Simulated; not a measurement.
# Charge state 0 of Na_Al in Al2O3 (R-3c), part 2 of 2

One charge state (0) of a substitutional impurity in Al2O3 (R-3c), run in a cell of 80 host atoms with 1 Al taken out and 1 Na put in.

Plane-wave PAW DFT, PBEsol; relaxation and single points of a defect supercell.

So far: Set-up; Relaxation, PBEsol.

### 3. Levels and charges at this geometry

Level of this step: plane-wave PAW DFT, PBEsol; single point of a neutral defect supercell on the structure relaxed with PBEsol; PAW set soft_1.

Defect states can disperse in a cell of this size, so the energy is taken again at a 2×2×2 shifted mesh, on the relaxed structure. This run also reports how far each state near the gap is spread, and the spin density at the nuclei.

The sampling is now a 2×2×2 shifted mesh.

File q0_M2.point/input.yaml:

```yaml
crystal:
  checkpoint: "../q0_M2.relax.run"
  host: checkpoint
basis:
  ecutwfc: 420
  xc_grid: 2
hamiltonian:
  xc: pbesol
  pseudopotentials: { kind: paw, paw: { folder: soft_1 }, xc_functional: pbe }
kpoints:
  mp_grid: { grid: [2, 2, 2], shift: [0.5, 0.5, 0.5] }
magnetization:
  spin_polarized: true
  initial_magnetization: 2
  spin_locking: { lock_magnetization: hard }
scf:
  occupations: { method: fermi_dirac, width: 0.01 }
  max_iter: 60
output:
  forces: true
  eigenvalues: true
  charged_corrections:
    epsilon: [3.29, 3.29, 3.26]
    static_epsilon: [9.66, 9.66, 11.75]
    defect_position: [0.426023, 0.426023, 0.426023]
  eigenstates: { localisation: true }
  populations: true
  efg: {}
  band_densities: [{ bands: [v1, v1] }, { bands: [c1, c1] }]
  write_density: true
  write_potential: true
  volumetric_format: npy
checkpoint:
  read: "../q0_M2.relax.run"
  write: "../q0_M2.point.run"
  compress: false
  write_wavefunctions: false
  write_every: 100000
```

Launch:

```
> dft run input.yaml --threads 4 --pin off --max-ram 7536MiB --backend cpu --events-out ev --progress --plain --runs-dir out
```

Numbers of over 12 decimals in the logs are rounded to 6 here.

Output:

```text
[...]
crystal.checkpoint: the structure is that of <dir>, a `relax` run, at its step 8: its result, under pbesol at a charge of 0 e; 80 atoms read, 0 with a starting moment; crystal.structure_sha256 for this input is
[...]
Crystal: 80 atoms, lattice volume = 684.717 Å³
Basis set: ecut = 420 eV, 13355 PW (Γ), exchange–correlation on 144×144×144 points (8 copies of the dense FFT grid, shifted against one another)
Bands: 276, of which v1, the nominal top of the filled ones, is band 195 counted from 1 (194 counted from 0)
Symmetry: 1 space group operations
[...]
k-points: 4 of 8 (time reversal used)
[...]
Stability of the state it starts from, as read at its close in the collinear treatment: not read negative (Ritz values of 1 − χ₀K, real part plus size of imaginary part, from 1.0 to 1.2, by its mixing steps under no symmetry); [...]
Starting moments: Σ|m| = 2 μB on 80 of 80 sites; this step starts from the density that it was given
[...]
iter 1 solved again at ethr=5.47e-5 eV; its pass at ethr=3.10e-3 eV (dr2=2.13e-1 eV) is discarded
[...]
SCF iter  14: F=-44773.635319 eV  HF=-44773.635319 eV  |F-HF|=1.96e-10  |Δ(HF+E_count)|=   1.40e-9  Δρ=4.10e-7 (↑2.15e-7 ↓4.10e-7)  dr2=1.21e-9  dr2_m=2.33e-10  M=2.000 μB ∫|m|=2.146 μB  ethr=7.09e-12  ⟨swp⟩=6.0  Hψ=9008  notcnv=0
SCF 1 converged in 14 iterations: F = -44773.635319 eV  dr2 = 1.21e-9
[...]
SCF converged after 14 iterations
[...]
Magnetization: 2.0000 μB (196.0000 up, 194.0000 down)
Absolute magnetization: 2.1474 μB (∫|ρ↑−ρ↓|, with the PAW one-centre terms)
[...]
Per-site moments (μB) at R_I (Å): [(-0.00060568, 0.785758), (0.00853442, 0.849531), (-0.000115069, 0.766545), [... 77 left out ...]
Free energy (F): -44773.635319 eV
[...]
Internal energy: -44773.634850 eV  (E = F + TS)
E sigma→0 (E₀):  -44773.635084 eV
Entropy (-TS):   -0.000469 eV (-0.006 meV/atom)
Fermi energy:    7.619489 (↑ 10.664519, ↓ 7.619489) eV
[...]
--- Forces (eV/Å), atoms counted from 1 ---
  atom   1  Al     0.00004285    -0.00175932     0.01123468
  atom   2  Na    -0.00034747     0.00127067     0.02525636
  [... 15 atoms left out ...]
  atom  18  O     -0.00672644    -0.01378816     0.01070423
  [... 1 atom left out ...]
  atom  20  O     -0.07042968     0.01462201    -0.05198520
  [... 4 atoms left out ...]
  atom  25  O     -0.00924872     0.01441154     0.00864742
  atom  26  O      0.05124690     0.05754125    -0.05382347
  [... 6 atoms left out ...]
  atom  33  Al    -0.00708515    -0.08058362     0.08058613
  [... 13 atoms left out ...]
  atom  47  O      0.01613001     0.00258717     0.00945850
  [... 1 atom left out ...]
  atom  49  O      0.02473528    -0.07502334    -0.05324384
  [... 13 atoms left out ...]
  atom  63  Al    -0.06738606     0.04281379     0.08377510
  [... 17 atoms left out ...]
  max |Σ_I F_I| component: 6.09e-6 eV/Å
--- PAW observables at the nuclei: V_zz in 10²¹ V/m², potentials from the cell's mean, atoms counted from 1 ---
  atom   1  Al V_zz =    +0.331095   η = 0.0032   by run symmetry: allowed
            electrostatic potential = -1231.643887 V   contact ρ = 10081.493586 e/Å³   contact ρ_s (e/Å³): all electrons -0.036390, valence -0.037269
  atom   2  Na V_zz =    +1.142084   η = 0.0039   by run symmetry: allowed
[...]
atom  18  O  V_zz =    -2.950014   η = 0.9830   by run symmetry: allowed
[...]
atom  20  O  V_zz =    +3.860850   η = 0.8297   by run symmetry: allowed
[...]
atom  25  O  V_zz =    -2.952620   η = 0.9816   by run symmetry: allowed
[...]
atom  26  O  V_zz =    +3.875948   η = 0.8266   by run symmetry: allowed
[...]
atom  33  Al V_zz =    +0.641524   η = 0.6851   by run symmetry: allowed
[...]
atom  47  O  V_zz =    -2.954746   η = 0.9815   by run symmetry: allowed
[...]
atom  49  O  V_zz =    +3.865812   η = 0.8293   by run symmetry: allowed
[...]
atom  63  Al V_zz =    +0.642897   η = 0.6829   by run symmetry: allowed
[...]
--- Band table (eV; the first three rows and the last of 8) ---
[...]
[... further k-points left out ...]
--- Löwdin populations: 80 sites ---
  site symbol       q [e]    m [muB]
     0     Al      1.7744    -0.0052
     1     Na      8.1548    -0.0015
  [... 15 atoms left out ...]
    17      O      6.7865     0.1032
  [... 1 atom left out ...]
    19      O      6.7286     0.2760
  [... 4 atoms left out ...]
    24      O      6.7865     0.1031
    25      O      6.7283     0.2766
  [... 6 atoms left out ...]
    32     Al      1.7587    -0.0080
  [... 13 atoms left out ...]
    46      O      6.7866     0.1030
  [... 1 atom left out ...]
    48      O      6.7285     0.2762
  [... 13 atoms left out ...]
    62     Al      1.7587    -0.0080
  [... 17 atoms left out ...]
  spilling = 0.007694 (of n_electrons = 390.000000)
--- Band densities, each state counted as filled ---
  window                                       electrons  max residual (eV)  cut levels
  bands: [v1, v1]                    1.000000 + 1.000000             1.0e-4           0
  bands: [c1, c1]                    1.000000 + 1.000000             1.0e-4           0
```

The job ended after 2.8 min (4 threads of Arm Neoverse V2, shared host; peak memory 4 GiB).

Reading the cycles: dr2 is the Hartree energy of the density residual (eV), the measure of convergence; HF is the Harris–Foulkes estimate of the energy, which meets the free energy F at convergence.

Under PBEsol at a 2×2×2 shifted mesh the largest force component on this structure is 0.16 eV/Å, so it isn't at rest in these settings.

From eigenstates.tsv, first k-point; energies on the run's zero. The participation number counts the atoms that a state is spread over, of 80; bands count from 0.

```
spin  band  energy (eV)  occupation  participation  largest share on  share
down   188        7.235        1.00           48.4                O6   0.03
down   189        7.268        1.00           25.2               O26   0.09
down   190        7.286        1.00           39.4                O9   0.05
down   191        7.543        1.00           11.1               O47   0.17
down   192        7.564        1.00           14.0               O47   0.14
down   193        7.571        0.99           13.0               O25   0.15
down   194        7.742        0.00           11.4               O49   0.15
down   195        7.748        0.00           12.6               O26   0.14
down   196       13.879        0.00           78.2               O38   0.02
down   197       15.347        0.00           77.9               O15   0.02
down   198       16.349        0.00           66.7              Al12   0.02
  up   190        7.155        1.00           38.2                O9   0.05
  up   191        7.305        1.00           41.2               O47   0.03
  up   192        7.316        1.00           37.2               O20   0.05
  up   193        7.361        1.00           13.9               O18   0.14
  up   194        7.450        1.00           18.3               O25   0.12
  up   195        7.468        1.00           15.3               O18   0.13
  up   196       13.857        0.00           78.3               O38   0.02
  up   197       15.324        0.00           78.0               O38   0.02
  up   198       16.337        0.00           66.9              Al12   0.02
  up   199       16.537        0.00           58.6               O16   0.03
  up   200       16.557        0.00           68.4              Al54   0.03
```

Under PBEsol at the first k-point of a 2×2×2 shifted mesh, the highest filled state is spin down, spread over 13 of 80 atoms, and the lowest empty one, 0.17 eV above it, is spin down, spread over 11 of 80 atoms.

Löwdin populations of the atoms near the centre, and their excess over far atoms of the same element, which can also hold differences between inequivalent host sites (the log counts sites from 0):

```
atom  distance from the centre (Å)  electrons  excess
 Na2                          0.19      8.155       -
 O25                          2.10      6.787   0.016
 O47                          2.10      6.787   0.016
 O18                          2.10      6.787   0.016
 O26                          2.13      6.728  -0.042
 O20                          2.13      6.729  -0.042
 O49                          2.13      6.728  -0.042
 Al1                          2.56      1.774   0.030
```

The largest moments in the atoms' spheres: O26 0.22, O49 0.22, O20 0.22, O79 0.14, O76 0.14, O80 0.14 μB.

Isotropic hyperfine couplings from the contact spin densities (Fermi contact term with core polarisation, no dipolar part), the largest:

```
atom  isotope  distance from the centre (Å)  contact spin density (e/Å³)  A (MHz)
Al71     27Al                          5.77                       -0.148    -12.8
Al64     27Al                          3.53                      -0.0732     -6.3
Al54     27Al                          3.53                      -0.0731     -6.3
Al34     27Al                          3.53                      -0.0730     -6.3
Al63     27Al                          2.78                      -0.0710     -6.1
Al53     27Al                          2.78                      -0.0710     -6.1
Al33     27Al                          2.78                      -0.0710     -6.1
Al21     27Al                          3.27                      -0.0553     -4.8
Al41     27Al                          3.27                      -0.0552     -4.8
Al11     27Al                          3.27                      -0.0552     -4.8
```

Spin density in the ac plane at fractional y = 0.426, through the centre, with atoms of Na and O and Al within 0.45 Å of it.

Ten even steps from '0' (0.00 e/Å³) to '9' (0.15 e/Å³), each cell a mean:
```
00000000000000000000000000000
00000000000000000000000000000
00000000000000000000000000000
00000000000000000000000000000
00000000000000000000000000000
00000120000000000000000000000
00000252000000000000000000000
00000022330000100000000000000
00000001893000000000000000000
00000000253100000000000000000
00000000001000000000000000000
00000000000000000000000000000
00000000000000000000000000000
00000000000001000000000000000
00000000000000000000000000000
00000000000000000000000000000
00000000000000000000000000000
00000000000000100000000000000
00000000000000110000000000000
00000000000001320000000000000
00000000000000121000000000000
00000000000000000000000000000
00000000000000000000000000000
00000000000000000000000000000
```
Columns run along a (10.3 Å), rows up along c (10.3 Å). Atoms in or near the plane, at fractional coordinates: Na at (0.43, 0.43), O at (0.03, 0.22), O at (0.28, 0.13), Al at (0.42, 0.93), O at (0.03, 0.72), O at (0.25, 0.65), Al at (0.93, 0.43), O at (0.53, 0.21), O at (0.78, 0.13), Al at (0.92, 0.93), O at (0.53, 0.72), O at (0.78, 0.62).

Valence density in the ac plane at fractional y = 0.426, through the centre, with atoms of Na and O and Al within 0.45 Å of it. It is the smooth field of the valence electrons, not physical close to the nuclei.

Ten steps, logarithmic in the rise over the least value, from '_' (0 e/Å³) to '@' (17 e/Å³), each cell a mean:
```
....______..::::::..________....______..::::::....______..
......____..::----::..______........__..::----::..________
........__..::----::....______......__....------::..______
....______....::::::..............______..::::::::........
::..____................::--::..________............::::--
==--..__..::----::....::--====--::______..::::......::==++
**++--....--++++==--....--++****==::__..::--==--::..::==**
****==::..::++****==::....--++**++--....::==****==::..::==
--====::....--++**++--..__..--====--::..::==**##++--....::
..::::....__..::----::..______..::::..__..::==++++==::____
________________........__________________....------::..__
__________....____..::====..__________............::....__
..______..::::....__--%%@@##--________..::::::....________
......__..::----::..::##@@@@##::______..::----::..________
__..........::----::..::**%%**--________::------::..______
....______....::::::..__..::--..________..::::::::........
::..________....................__________..........::::--
==--..____....::........::--==::..______..::::......::==++
**++--..__..--====::....--++**++--..__..::--==--::..::==**
****==::....==++**++::..::--****++--....::++****==::..::==
--====::....--++****==::....--++++--::..::==**##++--....::
....::....__..--++++==--..__..::::::......::==++++==::____
______________..::----::..________....____....------::..__
__________................____________............::....__
```
Columns run along a (10.3 Å), rows up along c (10.3 Å). Atoms in or near the plane, at fractional coordinates: Na at (0.43, 0.43), O at (0.03, 0.22), O at (0.28, 0.13), Al at (0.42, 0.93), O at (0.03, 0.72), O at (0.25, 0.65), Al at (0.93, 0.43), O at (0.53, 0.21), O at (0.78, 0.13), Al at (0.92, 0.93), O at (0.53, 0.72), O at (0.78, 0.62).

Electrostatic potential energy in the ac plane at fractional y = 0.426, through the centre, with atoms of Na and O and Al within 0.45 Å of it. With pseudopotentials it is smooth inside the atoms' cores, unlike the true potential.

Ten even steps from '_' (-25 eV) to '@' (14 eV), each cell a mean:
```
%%@@@@@@@@@@@@@@%%**++%%%%++**@@@@@@@@@@@@@@%%##==**%%**++
++%%@@@@@@@@%%%%%%##++%%@@@@++##@@@@@@@@@@%%%%%%****@@@@**
==##@@@@@@%%%%##%%%%##++##%%++++%%@@@@@@%%%%##%%##++**%%##
++##%%@@@@%%##****##%%##++++==**%%@@@@@@%%****##%%%%**++++
##%%@@@@@@@@##++++**##%%%%######%%@@@@@@%%**++++##%%%%####
++%%@@@@@@@@%%##++++##%%%%++==##@@@@@@@@@@##**++++##%%##--
__--%%@@@@%%==::==####%%%%--__..**@@@@@@@@##****##%%%%##..
....++%%@@@@==____==%%@@@@##::__::##%%@@@@==__::**%%@@@@++
##**##%%%%@@%%==..--%%@@@@@@%%**++##%%%%@@##..__..%%@@@@@@
@@@@@@%%%%%%@@@@%%##%%@@@@@@@@@@@@%%%%%%@@@@**::::##@@@@@@
@@@@@@@@@@@@@@@@@@@@%%%%@@@@@@@@@@@@@@@@@@@@%%%%**##%%@@@@
@@@@@@@@@@@@@@@@@@%%**--==##@@@@@@@@@@@@@@@@%%##++++++**%%
%%@@@@@@@@@@@@@@@@@@++____..**@@@@@@@@@@@@@@@@##==**%%**++
++%%@@@@@@@@%%%%@@@@##::____..##@@@@@@@@@@%%%%%%**++@@@@##
==##@@@@@@@@%%##%%@@@@##--____**%%@@@@@@%%%%##%%%%++**%%##
==**%%@@@@%%##****##%%@@%%##**%%@@@@@@@@%%##**##%%%%**++++
##%%%%@@@@@@##++==++##%%@@@@@@@@@@@@@@@@%%**++++**%%%%%%##
++%%@@@@@@@@%%##++++**%%%%####%%@@@@@@@@@@%%**++++##%%##==
__--%%@@@@@@%%****####%%%%==__::##@@@@@@@@##****####%%##..
....++%%@@@@##::__==%%@@@@##..__--##%%@@@@==__..**%%@@@@**
%%**##%%%%@@%%==____++@@@@@@%%====##%%%%@@##..__..%%@@@@@@
@@@@@@%%%%%%@@%%++::==%%@@@@@@@@@@%%%%%%@@@@**--::##@@@@@@
@@@@@@@@@@@@@@@@%%##**##%%@@@@@@@@@@@@@@@@@@%%%%**##%%@@@@
@@@@@@@@@@@@@@@@%%**==++++##@@@@@@@@@@@@@@@@%%##++++++**%%
```
Columns run along a (10.3 Å; values clipped at the 3rd and 97th percentile), rows up along c (10.3 Å). Atoms in or near the plane, at fractional coordinates: Na at (0.43, 0.43), O at (0.03, 0.22), O at (0.28, 0.13), Al at (0.42, 0.93), O at (0.03, 0.72), O at (0.25, 0.65), Al at (0.93, 0.43), O at (0.53, 0.21), O at (0.78, 0.13), Al at (0.92, 0.93), O at (0.53, 0.72), O at (0.78, 0.62).

From the caveats of place-levels on the PBEsol run of this state at a 2×2×2 shifted mesh, each cut to its opening words:

- charge 0 (2 μB): its displacements don't fall off away from the defect: farther atoms stand 0.017 Å off the host's places

### 4. Results

```
charge                                                                 : 0
total moment                                                           : 2.00 μB, locked in the input
energy gained in the first finished relaxation of this state as set up : 4.29 eV, from the randomly displaced start
largest displacement from the ideal sites                              : 0.28 Å
neighbours of Na2                                                      : O 2.06, O 2.06, O 2.06, O 2.23, O 2.23, O 2.23 Å
move of Na2 off its site                                               : 0.19 Å
highest filled state at the first k-point                              : spin down, spread over 13 of 80 atoms
lowest empty state at the first k-point                                : 0.17 eV above it, spin down, spread over 11 of 80 atoms
largest moment in an atom's sphere                                     : 0.22 μB on O26; 2 others come within a tenth of that
```

**Reading.** At charge 0 the cell relaxes by 4.29 eV from its start (a figure that depends in part on that start) in its first finished relaxation; after the last one (PBEsol) atoms stand up to 0.28 Å from the ideal sites; at the first k-point the highest filled state is spread over 13 of 80 atoms and the lowest empty one lies 0.17 eV above it. place-levels (PBEsol) holds charge 0 at 2 μB (lowest) and 0 μB (0.13 eV over the lowest), and puts (+1/0) at 0.00 eV (with band filling) and (0/−1) at 0.52 eV above the valence top, with a gap of 6.04 eV. The energy fell by 4.291 eV from the randomly displaced start; against the sites as typed, O20 ends farthest off, by 0.28 Å. Keep in mind: PBEsol makes the gap too small and tends to spread out bound carriers; force components of up to 0.16 eV/Å remain in a run at the final settings.

[Logs are printed without paths, hosts, clocks, repeated set-up lines and the standing remarks that a program may print on its own settings, such as how far it seeks lower states.]

[Hosts, paths, dates, database ids (printed as entryN), source tags and the programs' standing remarks are cut or masked in the printed files.]

[A defect's name tells the site on which it was built; relaxed atoms can leave that site.]

[For some hosts the program warned that the k-mesh of the response run may be too coarse for force constants and the static dielectric constant; such warnings are not shown here.]
